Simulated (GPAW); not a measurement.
# Collinear magnetic orders of Co3Sn2S2 with GPAW

Wanted: the moments of Co3Sn2S2 and the energy of each order that was tried.

Program: GPAW 26.7.0. Level of theory: PBE; plane waves with GPAW's PAW setups, scalar-relativistic. Results are calculated unless marked as measured.

## 1. Starting point

The structure is trigonal, space group R-3m (No. 166). Conventional cell: a = 5.357 Å, b = 5.357 Å, c = 13.127 Å, α = 90.00°, β = 90.00°, γ = 120.00°. Nearest to Co lie 2 S at 2.17 Å. Nearest to Sn lie 6 Co at 2.68 Å and 2 S at 2.85 Å. Nearest to Sn lie 6 Co at 2.68 Å and 6 S at 3.16 Å. Nearest to S lie 3 Co at 2.17 Å and 4 Sn at 2.85 to 3.16 Å. Farther neighbours and most contacts between anions are not listed.

## 2. Run 1 (ferro +++)

Parallel moments need no larger cell; this start tests for a ferromagnetic state only.

File order1.py:

```python
import json
import numpy as np
from ase import Atoms
from ase.parallel import paropen, parprint
from gpaw import GPAW

atoms = Atoms(['Co', 'Co', 'Co', 'Sn', 'Sn', 'S', 'S'],
    cell=[[2.678695, 1.54654528, 4.3758],
         [-2.678695, 1.54654528, 4.3758],
         [0.0, -3.09309056, 4.3758]],
    scaled_positions=[[0.0, 0.0, 0.5],
         [0.5, 0.0, 0.0],
         [0.0, 0.5, 0.0],
         [0.5, 0.5, 0.5],
         [0.0, 0.0, 0.0],
         [0.283, 0.283, 0.283],
         [0.717, 0.717, 0.717]],
    pbc=True,
    magmoms=[2.0, 2.0, 2.0, 0.0, 0.0, 0.0, 0.0])
atoms.calc = GPAW(mode={'name': 'pw', 'ecut': 550},
    xc='PBE',
    kpts={'size': (8, 8, 8), 'gamma': True},
    occupations={'name': 'fermi-dirac', 'width': 0.05},
    convergence={'density': 1e-05, 'energy': 1e-05},
    maxiter=200,
    symmetry={'tolerance': 1e-4},
    txt='order1.txt')
e = atoms.get_potential_energy(force_consistent=True)
res = {'free_energy': e, 'energy_sigma0': atoms.get_potential_energy(), 'fermi_energy': atoms.calc.get_fermi_level()}
res['moments'] = atoms.get_magnetic_moments().tolist()
res['total'] = atoms.get_magnetic_moment()
parprint('site moments (muB):', np.round(res['moments'], 3))
parprint(f"total moment: {res['total']:.3f} muB")
parprint(f'free energy: {e:.6f} eV')
atoms.calc.write('order1.gpw')
with paropen('results.json', 'w') as f:
    json.dump(res, f)
```

Launch:

```console
OMP_NUM_THREADS=1 mpirun -n 4 gpaw python order1.py > order1.log
```

The program printed:

```text
site moments (muB): [ 0.345  0.345  0.345 -0.005 -0.011  0.007  0.007]
total moment: 0.967 muB
free energy: -43.452999 eV

--- order1.txt ---
Input parameters:
  mode=PW(ecut=550),
  convergence={'density': 1e-05, 'energy': 1e-05},
  kpts=MonkhorstPack(size=(8, 8, 8), gamma=True),
  maxiter=200,
  occupations=Occupations(name='fermi-dirac', width=0.05),
  symmetry=Symmetry(tolerance=0.0001),
  xc=XC(name='PBE')

Diagonalizing LCAO Hamiltonian
Converting LCAO to pw mode

           S

           Sn

           S
         Co    Co

          Co
           Sn

Atoms  # Å, Bohr magnetons
|   | symbol |         x |         y |        z |    initial magnetic moments |
|---|--------|-----------|-----------|----------|-----------------------------|
| 0 |     Co |  0.000000 | -1.546545 | 2.187900 | ( 0.0000,  0.0000,  2.0000) |
| 1 |     Co |  1.339347 |  0.773273 | 2.187900 | ( 0.0000,  0.0000,  2.0000) |
| 2 |     Co | -1.339347 |  0.773273 | 2.187900 | ( 0.0000,  0.0000,  2.0000) |
| 3 |     Sn |  0.000000 |  0.000000 | 6.563700 | ( 0.0000,  0.0000,  0.0000) |
| 4 |     Sn |  0.000000 |  0.000000 | 0.000000 | ( 0.0000,  0.0000,  0.0000) |
| 5 |      S | -0.000000 | -0.000000 | 3.715054 | ( 0.0000,  0.0000,  0.0000) |
| 6 |      S | -0.000000 | -0.000000 | 9.412346 | ( 0.0000,  0.0000,  0.0000) |

Unit cell  # Å
| periodic |         x |         y |        z |  lengths |    angles |
|----------|-----------|-----------|----------|----------|-----------|
|      yes |  2.678695 |  1.546545 | 4.375800 | 5.358622 | 59.984784 |
|      yes | -2.678695 |  1.546545 | 4.375800 | 5.358622 | 59.984784 |
|      yes |  0.000000 | -3.093091 | 4.375800 | 5.358622 | 59.984784 |

Number of symmetries: 12

BZ-sampling:
  Number of BZ points: 512
  Number of IBZ points: 65

  Monkhorst-Pack size: [8, 8, 8]
  Monkhorst-Pack shift: [0.0625, 0.0625, 0.0625]

K-points  # in reciprocal-cell coordinates
|     |                                coordinates |     weight |
|-----|--------------------------------------------|------------|
|   0 | (  0.00000000,   0.00000000,   0.00000000) | 0.00195312 |
|   1 | (  0.12500000,   0.00000000,  -0.12500000) | 0.01171875 |
|   2 | (  0.12500000,   0.00000000,   0.00000000) | 0.01171875 |
|   3 | (  0.12500000,   0.12500000,  -0.12500000) | 0.01171875 |
|   4 | (  0.12500000,   0.12500000,   0.00000000) | 0.01171875 |
|   5 | (  0.12500000,   0.12500000,   0.12500000) | 0.00390625 |
|   6 | (  0.25000000,  -0.12500000,  -0.12500000) | 0.01171875 |
|   7 | (  0.25000000,   0.00000000,  -0.25000000) | 0.01171875 |
|   8 | (  0.25000000,   0.00000000,  -0.12500000) | 0.02343750 |
|   9 | (  0.25000000,   0.00000000,   0.00000000) | 0.01171875 |
| ... |                                            |            |
|  64 | (  0.50000000,   0.50000000,   0.50000000) | 0.00195312 |

Plane wave coefficients: 3226
Cutoff: 550.0 eV

Spin-components: 2 (collinear spins)
Bands:           48
Projectors:      40
Spin-degeneracy: 1
Datatype:        complex128

Parallelization:
  kpt:    4
  domain: 1
  band:   1

Density:
  Valence electrons: 67.0
  Components: 2
  Grid points: [30 30 30]
  Charge: 0.0  # |e|

Potential:
  Grid points: [30 30 30]

species:
  Co:
    name:    Cobalt
    Z:       27.0
    valence: 9
    core:    18
    charge:  0.0  # [|e|]
    compensation charges:
      type: gauss
      rc: 0.32  # [Å]
      lmax: 2
    cutoffs:
      filter: 1.87  # [Å]
      core: 2.55  # [Å]
    projectors
    | kind |    occ | energy [eV] | rcut [Å] |
    |------|--------|-------------|----------|
    |   4s |  2.000 |      -5.469 |    1.005 |
    |   4p |  0.000 |      -1.277 |    1.058 |
    |   3d |  7.000 |      -8.205 |    1.005 |
    |    s |        |      21.742 |    1.005 |
    |    p |        |      25.934 |    1.058 |
    |    d |        |      19.007 |    1.005 |

    Using partial waves for Co as LCAO basis

  Sn:
    name:    Tin
    Z:       50.0
    valence: 14
    core:    36
    charge:  0.0  # [|e|]
    compensation charges:
      type: gauss
      rc: 0.38  # [Å]
      lmax: 2
    cutoffs:
      filter: 2.23  # [Å]
      core: 2.35  # [Å]
    projectors
    | kind |    occ | energy [eV] | rcut [Å] |
    |------|--------|-------------|----------|
    |   5s |  2.000 |     -10.538 |    1.201 |
    |   5p |  2.000 |      -3.696 |    1.270 |
    |   4d | 10.000 |     -25.845 |    1.185 |
    |    s |        |      16.674 |    1.201 |
    |    p |        |      23.515 |    1.270 |
    |    d |        |       1.367 |    1.185 |

    Using partial waves for Sn as LCAO basis

  S:
    name:    Sulfur
    Z:       16.0
    valence: 6
    core:    10
    charge:  0.0  # [|e|]
    compensation charges:
      type: gauss
      rc: 0.24  # [Å]
      lmax: 2
    cutoffs:
      filter: 1.77  # [Å]
      core: 1.66  # [Å]
    projectors
    | kind |    occ | energy [eV] | rcut [Å] |
    |------|--------|-------------|----------|
    |   3s |  2.000 |     -17.254 |    0.974 |
    |   3p |  4.000 |      -7.008 |    0.979 |
    |    s |        |       9.957 |    0.974 |
    |    p |        |      20.203 |    0.979 |
    |    d |        |       0.000 |    0.900 |

    Using partial waves for S as LCAO basis

Reference energy: -471444.756126  # eV

eigensolver:
  PPCG
  Converge bands: occupied
  niter=2

density mixing:
  MSR1-Mixer
  Pratt-step length: 0.05
  Maximum mixing coefficient: 0.75
  Old densities: 10
  SVD Regularization: 0.005
  Good broyden scale: 1.0
  Trust region scale: 1.0
  Backstep threshold: 4.0
  History deletion threshold: 6.0
  Fourier metric: weight=20.0, sigma=0.015

occupation numbers:
  Fermi-Dirac:
    width: 0.0500  # eV

poisson solver:
  ecut: 4400.0  # eV

xc functional:
  name: PBE with 2 nearest neighbor stencil

convergence criteria:
- Maximum integral of absolute [dens]ity change: 1e-05 electrons / valence electron
- Maximum [total energy] change in last 3 cyles: 1e-05 eV / valence electron
- Maximum integral of absolute [eigenst]ate change: 4e-08 eV^2 / valence electron
maximum number of iterations: 200

SCF iterations
|iter     |      energy | eigst |  dens |  magmom |
|---------|-------------|-------|-------|---------|
|iter:   1|       0s |  -46.211429 | +0.49 |       |  +6.0087|
|iter:   2|      10s |  -44.143517 | -0.89 | -0.79 |  +5.7911|
|iter:   3|      19s |  -42.941734 | -1.27 | -0.91 |  +5.0383|
|iter:   4|      28s |  -43.007843 | -1.76 | -1.14 |  +3.7766|
|iter:   5|      38s |  -43.284138 | -2.22 | -1.36 |  +2.2280|
|iter:   6|      47s |  -43.430224 | -2.42 | -1.67 |  +0.7752|
|iter:   7|      56s |  -43.433114 | -3.09 | -1.78 |  +0.9931|
|iter:   8|      66s |  -43.440454 | -3.27 | -2.20 |  +0.8234|
|iter:   9|      75s |  -43.441233 | -4.22 | -2.43 |  +0.9297|
|iter:  10|      84s |  -43.441385 | -5.07 | -2.98 |  +0.9665|
|iter:  11|      93s |  -43.441323c| -5.72 | -3.50 |  +0.9659|
|iter:  12|     103s |  -43.441295c| -6.47 | -3.93 |  +0.9678|
|iter:  13|     112s |  -43.441282c| -7.30 | -4.48 |  +0.9675|
|iter:  14|     116s |  -43.441278c| -7.69c| -4.78 |  +0.9672|
|iter:  15|     121s |  -43.441276c| -8.14c| -5.14c|  +0.9670|

Converged in 15 steps
Energy contributions relative to reference atoms: (reference = -471444.756126)

Energy contributions:
  Kinetic:          58.947327
  Coulomb:         -48.103855
  Zero:              0.055805
  External:          0.000000
  Xc:              -54.328831
  Entropy:          -0.023445
  Spinorbit:         0.000000
  ----------------------------
  Free energy:     -43.452999
  Extrapolated:    -43.441276

dipole moment: (-0.000000, 0.000000, -114.507548)  # |e|*Ang

Total magnetic moment: (0.000000, 0.000000, 0.966964)

Local magnetic moments
|        x |        y |         z |
|----------|----------|-----------|
| 0.000000 | 0.000000 |  0.345471 |  # Co   0
| 0.000000 | 0.000000 |  0.345471 |  # Co   1
| 0.000000 | 0.000000 |  0.345471 |  # Co   2
| 0.000000 | 0.000000 | -0.005283 |  # Sn   3
| 0.000000 | 0.000000 | -0.011061 |  # Sn   4
| 0.000000 | 0.000000 |  0.007125 |  # S    5
| 0.000000 | 0.000000 |  0.007125 |  # S    6

Fermi level: 9.648
Eigenvalues  # (at kpt = [0.000, 0.000, 0.000])
| band index |      eig [eV] | occ [0-1] |      eig [eV] | occ [0-1] |
|------------|---------------|-----------|---------------|-----------|
|          0 |       -12.082 |     1.000 |       -12.084 |     1.000 |
|        ... |               |           |               |           |
|         27 |         7.759 |     1.000 |         7.987 |     1.000 |
|         28 |         8.237 |     1.000 |         8.441 |     1.000 |
|         29 |         8.238 |     1.000 |         8.441 |     1.000 |
|         30 |         8.636 |     1.000 |         8.861 |     1.000 |
|         31 |         8.740 |     1.000 |         8.969 |     1.000 |
|         32 |         8.740 |     1.000 |         8.970 |     1.000 |
|         33 |         9.314 |     0.999 |         9.963 |     0.002 |
|         34 |         9.624 |     0.618 |        10.018 |     0.001 |
|         35 |         9.624 |     0.618 |        10.019 |     0.001 |
|         36 |         9.796 |     0.049 |        10.077 |     0.000 |
|         37 |        10.311 |     0.000 |        10.484 |     0.000 |
|         38 |        13.011 |     0.000 |        12.997 |     0.000 |
|         39 |        13.011 |     0.000 |        12.997 |     0.000 |
|         40 |        13.456 |     0.000 |        13.611 |     0.000 |
|         41 |        13.456 |     0.000 |        13.611 |     0.000 |
|        ... |               |           |               |           |
|         47 |        21.525 |     0.000 |        21.528 |     0.000 |

No gap
No difference between direct/indirect transitions
```

Run time: 2.3 min. Hardware: 4 MPI ranks of Arm Neoverse V2, shared host; peak memory 1.3 GiB.

Spin moment in the augmentation sphere by atom:

```csv
atom,spin moment in the augmentation sphere (μB)
Co1,0.345
Co2,0.345
Co3,0.345
Sn4,-0.005
Sn5,-0.011
S6,0.007
S7,0.007
```

Numbers from this step:

| Item | Value |
| --- | --- |
| magnetization | 0.9670 μB |
| final state | ferromagnetic |

After 15 cycles the largest moment stands at 0.345 μB.

[end of part 1 of 2]

[Logs and program files are shortened in this print: banners, set-up blocks, solver, clock and traceback lines can be left out without a mark of their own.]

[Logs are printed without paths, hosts, clocks, repeated set-up lines and the standing remarks that a program may print on its own settings, such as how far it seeks lower states.]

[Hosts, paths, dates, database ids (printed as entryN), source tags and the programs' standing remarks are cut or masked in the printed files.]

[Where a cell is said to come from a database of computed structures, the database is the Materials Project.]
